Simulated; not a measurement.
# Bands by layer and vacuum level of the (001) face of hcp Os (6-atom slab), part 3 of 3

Aim: the bands that angle-resolved photoemission would see on the (001) face of hcp Os (6-atom slab), and the vacuum level. Spin–orbit coupling is left out of the bands unless a step names it.

DFT, PBEsol, plane-wave PAW, default files, scalar-relativistic.

So far, work function, upper face (eV): step 3 (relaxation) 5.48; step 4 (layer-resolved bands, DOS and potential) 5.44.

## Step 5: Core holes

System of this step: Os. The cell holds 24 atoms: 24 Os. Its edges and angles: a = 5.468 Å, b = 5.468 Å, c = 26.799 Å, α = 90.0°, β = 90.0°, γ = 120.0°. It derives from Os. How the cell was made: stoichiometric; both faces alike. Regions: L1, 4 atoms (4 Os); L2, 4 atoms (4 Os); L3, 4 atoms (4 Os); mid, 4 atoms (4 Os); rest, 8 atoms (8 Os). Vacuum lies along c.

XPS shifts tell sites apart. Each chosen atom gets a core hole in a self-consistent pass of its own, in a cell repeated 2×2×1 to part the hole from its images.

input.yaml reads:

```yaml
crystal:
  lattice:
    - [5.4682, 0.0, 0.0]
    - [-2.7341, 4.735600113, 0.0]
    - [0.0, 0.0, 26.79925]
  atoms:
    - { symbol: Os_h, position: [0.3333333333, 0.1666666667, 0.6978230749] }
    - { symbol: Os, position: [0.3333333333, 0.6666666667, 0.6978230749] }
    - { symbol: Os, position: [0.8333333333, 0.1666666667, 0.6978230749] }
    - { symbol: Os, position: [0.8333333333, 0.6666666667, 0.6978230749] }
    - { symbol: Os_h, position: [0.1666666667, 0.3333333333, 0.620537726] }
    - { symbol: Os, position: [0.1666666667, 0.8333333333, 0.620537726] }
    - { symbol: Os, position: [0.6666666667, 0.3333333333, 0.620537726] }
    - { symbol: Os, position: [0.6666666667, 0.8333333333, 0.620537726] }
    - { symbol: Os_h, position: [0.3333333333, 0.1666666667, 0.540296837] }
    - { symbol: Os, position: [0.3333333333, 0.6666666667, 0.540296837] }
    - { symbol: Os, position: [0.8333333333, 0.1666666667, 0.540296837] }
    - { symbol: Os, position: [0.8333333333, 0.6666666667, 0.540296837] }
    - { symbol: Os_h, position: [0.1666666667, 0.3333333333, 0.459703163] }
    - { symbol: Os, position: [0.1666666667, 0.8333333333, 0.459703163] }
    - { symbol: Os, position: [0.6666666667, 0.3333333333, 0.459703163] }
    - { symbol: Os, position: [0.6666666667, 0.8333333333, 0.459703163] }
    - { symbol: Os, position: [0.3333333333, 0.1666666667, 0.379462274] }
    - { symbol: Os, position: [0.3333333333, 0.6666666667, 0.379462274] }
    - { symbol: Os, position: [0.8333333333, 0.1666666667, 0.379462274] }
    - { symbol: Os, position: [0.8333333333, 0.6666666667, 0.379462274] }
    - { symbol: Os, position: [0.1666666667, 0.3333333333, 0.3021769251] }
    - { symbol: Os, position: [0.1666666667, 0.8333333333, 0.3021769251] }
    - { symbol: Os, position: [0.6666666667, 0.3333333333, 0.3021769251] }
    - { symbol: Os, position: [0.6666666667, 0.8333333333, 0.3021769251] }
kpoints:
  mp_grid: { grid: [12, 12, 1] }
scf:
  occupations: { method: fermi_dirac, width: 0.05 }
  n_extra_bands: 8
hamiltonian:
  xc: pbesol
  pseudopotentials: { kind: paw }
output:
  forces: true
  write_potential: true
  volumetric_format: []
  core_levels:
    shells: { Os_h: "4f" }
    counted_from: fermi_level
    add_spin: false
```

Command:

```
$ dft run input.yaml --threads 8 --pin off --max-ram 23552MiB --backend cpu --events-out ev --progress --plain --runs-dir out
```

Numbers of over 12 decimals in the logs are rounded to 6 here.

The log of the run:

```text
[...]
Crystal: 24 atoms, lattice volume = 693.972 Å³
Basis set: ecut = 420 eV, 13487 PW (Γ), exchange–correlation on 80×80×360 points (8 copies of the dense FFT grid, shifted against one another)
Bands: 200, of which v1, the nominal top of the filled ones, is band 192 counted from 1 (191 counted from 0)
Symmetry: 2 space group operations
[...]
k-points: 43 of 144 (time reversal used)
[...]
SCF iter   1: F=—  HF=-270014.704167 eV  |F-HF|=—  |Δ(HF+E_count)|=         —  Δρ=8.70e-3  dr2=3.05e0  ethr=1.77e-3  ⟨swp⟩=8.6  Hψ=44364  notcnv=0
[...]
SCF iter   9: F=-270014.655136 eV  HF=-270014.655136 eV  |F-HF|=1.01e-8  |Δ(HF+E_count)|=   2.00e-7  Δρ=6.76e-7  dr2=4.57e-9  ethr=2.60e-11  ⟨swp⟩=11.1  Hψ=67851  notcnv=0
SCF 1 converged in 9 iterations: F = -270014.655136 eV  dr2 = 4.57e-9
[...]
── core hole 1/4: 4f of Os_h 0 ──
── 4f of Os_h 0: 51.177 eV over the cell without the hole, in 11 iterations ──
── core hole 2/4: 4f of Os_h 4 ──
── 4f of Os_h 4: 51.739 eV over the cell without the hole, in 11 iterations ──
── core hole 3/4: 4f of Os_h 8 ──
── 4f of Os_h 8: 51.537 eV over the cell without the hole, in 11 iterations ──
── core hole 4/4: 4f of Os_h 12 ──
── 4f of Os_h 12: 51.537 eV over the cell without the hole, in 11 iterations ──
SCF converged after 9 iterations
Free energy (F): -270014.655136 eV
[...]
Internal energy: -270014.526354 eV  (E = F + TS)
E sigma→0 (E₀):  -270014.590745 eV
Entropy (-TS):   -0.128782 eV (-5.366 meV/atom)
Fermi energy:    9.759421 eV
[...]
--- Forces (eV/Å), atoms counted from 1 ---
  atom   1  Os_h     0.00000108    -0.00000062    -0.05275133
  atom   2  Os      -0.00000016    -0.00000047    -0.05275181
  atom   3  Os       0.00000032     0.00000037    -0.05275181
  atom   4  Os      -0.00000150     0.00000087    -0.05275176
  atom   5  Os_h    -0.00000262     0.00000151     0.03769232
  atom   6  Os       0.00000041    -0.00000125     0.03769230
  atom   7  Os       0.00000128     0.00000027     0.03769230
  atom   8  Os       0.00000103    -0.00000059     0.03769420
  atom   9  Os_h     0.00000037    -0.00000022     0.32663767
  atom  10  Os      -0.00000037    -0.00000044     0.32663695
  atom  11  Os       0.00000019     0.00000054     0.32663695
  atom  12  Os       0.00000054    -0.00000031     0.32663692
  atom  13  Os_h    -0.00000074     0.00000043    -0.32663700
  atom  14  Os      -0.00000014    -0.00000028    -0.32663699
  atom  15  Os       0.00000017     0.00000026    -0.32663699
  atom  16  Os      -0.00000004     0.00000002    -0.32663778
  atom  17  Os       0.00000106    -0.00000061    -0.03769400
  atom  18  Os      -0.00000194    -0.00000143    -0.03769221
  atom  19  Os       0.00000027     0.00000239    -0.03769221
  atom  20  Os       0.00000049    -0.00000028    -0.03769223
  atom  21  Os      -0.00000088     0.00000051     0.05275164
  atom  22  Os       0.00000046     0.00000087     0.05275169
  atom  23  Os      -0.00000052    -0.00000083     0.05275169
  atom  24  Os       0.00000121    -0.00000070     0.05275126
  max |Σ_I F_I| component: 2.15e-7 eV/Å
--- Band table (eV; the first three rows and the last of 43) ---
  k-point 0: bands = [... 188 lower, 10.2963, 10.2963, 10.7869, 10.7869, 10.7869, 11.0379, 11.0379, 11.0379, ... 4 higher]
  k-point 1: bands = [... 188 lower, 10.2777, 10.3339, 10.4547, 10.4547, 10.5439, 10.9857, 10.9893, 10.9893, ... 4 higher]
  k-point 2: bands = [... 188 lower, 9.7878, 9.7878, 9.8846, 10.2283, 10.4249, 10.7925, 10.7925, 10.8054, ... 4 higher]
  k-point 42: bands = [... 188 lower, 9.0841, 9.0841, 9.3964, 9.3964, 9.5031, 9.5031, 9.7895, 9.7895, ... 4 higher]
--- Core levels from the Fermi level (as output.core_levels.counted_from types it; a hole's nearest image at 5.5 Å) ---
  the holes have no spin, as output.core_levels.add_spin types it
  atom         alike  shell      binding/eV   shift/eV difference/eV images/eV   SCF
  Os_h 0           1     4f          51.177     +0.000        51.177         –    11
  Os_h 4           1     4f          51.739     +0.562        51.739         –    11
  Os_h 8           1     4f          51.537     +0.360        51.537         –    11
  Os_h 12          1     4f          51.537     +0.360        51.537         –    11
  the dataset of Os_h with a 4f hole: scattering error 0.011 eV; free atom: scalar-relativistic, large and small components
  the two lines of Os_h's 4f: 4f5/2 +1.529 eV and 4f7/2 -1.147 eV off its levels, 3 : 4 in strength
```

Run time: 15 min. Hardware: 8 threads of Arm Neoverse V1, shared host; peak memory 8.1 GiB; 2 h of CPU time.

Numbers from this step:

- free energy: -270014.6551 eV
- energy at zero smearing: -270014.5907 eV
- smearing term TS: 0.1288 eV
- Fermi energy: 9.759 eV
- symmetry operations: 2
- work function, upper face: 5.434 eV
- work function, lower face: 5.434 eV

Levels are total-energy differences with one electron taken from the core. The electron goes to the Fermi level, so the difference is a binding energy from E_F. The hole's nearest image is 5.5 Å away, and the holes carry no spin, so absolute levels are rough.

| atom | region | shell | level (eV) | shift (eV) | j lines (eV) | doubts |
| --- | --- | --- | --- | --- | --- | --- |
| Os1 | layer 1 | 4f | 51.18 | -0.36 | 52.71 / 50.03 | - |
| Os5 | layer 2 | 4f | 51.74 | +0.20 | 53.27 / 50.59 | - |
| Os9 | layer 3 | 4f | 51.54 | -0.00 | 53.07 / 50.39 | - |
| Os13 | middle | 4f | 51.54 | +0.00 | 53.07 / 50.39 | - |

Levels of p, d and f shells are means over their two j lines, weighted by degeneracy; the splitting comes from the atom's own solve. Shifts count from the last listed atom of each element.

The Os 4f lines of the listed atoms alone (other atoms of the cell aren't counted), as Gaussians 0.3 eV wide, no depth weighting. Table of intensity by Os 4f level; read off at these points:

Os 4f level (eV), intensity (%) and a bar:
```
    49.40          0 
    49.60          0 
    49.80          8 ###
    50.00         42 #############
    50.20         46 ##############
    50.40         99 ##############################
    50.44        100 ##############################
    50.60         64 ###################
    50.80         12 ####
    51.00          0 
    51.20          0 
    51.40          0 
    51.60          0 
    51.80          0 
    52.00          0 
    52.20          0 
    52.40          2 #
    52.60         23 #######
    52.80         32 ##########
    53.00         61 ##################
    53.10         75 #######################
    53.20         64 ###################
    53.40         21 ######
    53.60          1 
    53.80          0
```

## Step 6: Outcome

```
work function                                                                 : 5.44 eV
states held at the top                                                        : 1.00 eV at K (49 % on each face); -2.55 eV at K (50 % on each face); -2.59 eV at K (48 % on each face); -2.62 eV at K (47 % on each face)
Os 5d centre of the filled part above −10 eV, from the plotted curve, layer 1 : -3.19 eV
Os 5d centre of the filled part above −10 eV, from the plotted curve, layer 3 : -3.86 eV
Os 5d centre of the filled part above −10 eV, from the plotted curve, middle  : -3.86 eV
Os core shifts among the listed atoms, from the last listed one               : -0.36 to +0.20 eV
```

**Reading.** The Fermi level of the (001) face of hcp Os (6-atom slab) lies 5.44 eV below the vacuum. 5 levels of weight over 0.3 between −3.0 and 1.3 eV at the labelled points keep to the outer layers (over 36 % in the top region, under 6 % in the middle), as surface states do (in so thin a slab a quantum-well level with a node in the middle can look the same); of these the nearest to the zero is at 1.00 eV (K), an empty state that only inverse or two-photon photoemission would see. Core shifts: Os -0.36 to +0.20 eV. Among the sites run, the most bound Os 4f level is that of Os5 (layer 2), bonded to 12 Os; the least bound, 0.56 eV shallower, that of Os1 (layer 1), bonded to 9 Os. At 21.2 eV the valence spectrum has its highest listed peaks within 10.8 eV at 2.5 eV (Os 5d), 4.8 eV (Os 5d) and 6.3 eV (Os 5d). At 1486.7 eV the valence spectrum has its highest listed peaks within 12.2 eV at 2.5 eV (Os 5d), 4.8 eV (Os 5d) and 6.3 eV (Os 5d). The shell named is the one with most of the intensity, cross sections included, not always the one with most states there. Small or evenly spaced maxima in the DOS and spectra can be ripples of the k-mesh or the slab's few quantum-well levels. Spin–orbit coupling is left out, which matters for the heavy atoms here. The slab's own atoms span 10.6 Å, so bulk bands appear as a few quantum-well levels, and states of the two faces can mix.

[Logs are printed without paths, hosts, clocks, repeated set-up lines and the standing remarks that a program may print on its own settings, such as how far it seeks lower states.]

[Hosts, paths, dates, database ids (printed as entryN), source tags and the programs' standing remarks are cut or masked in the printed files.]

[Maps of the electrostatic potential energy from the program leave out the sawtooth potential of an applied field or a dipole correction, so their vacuum need not be flat; work functions include it.]
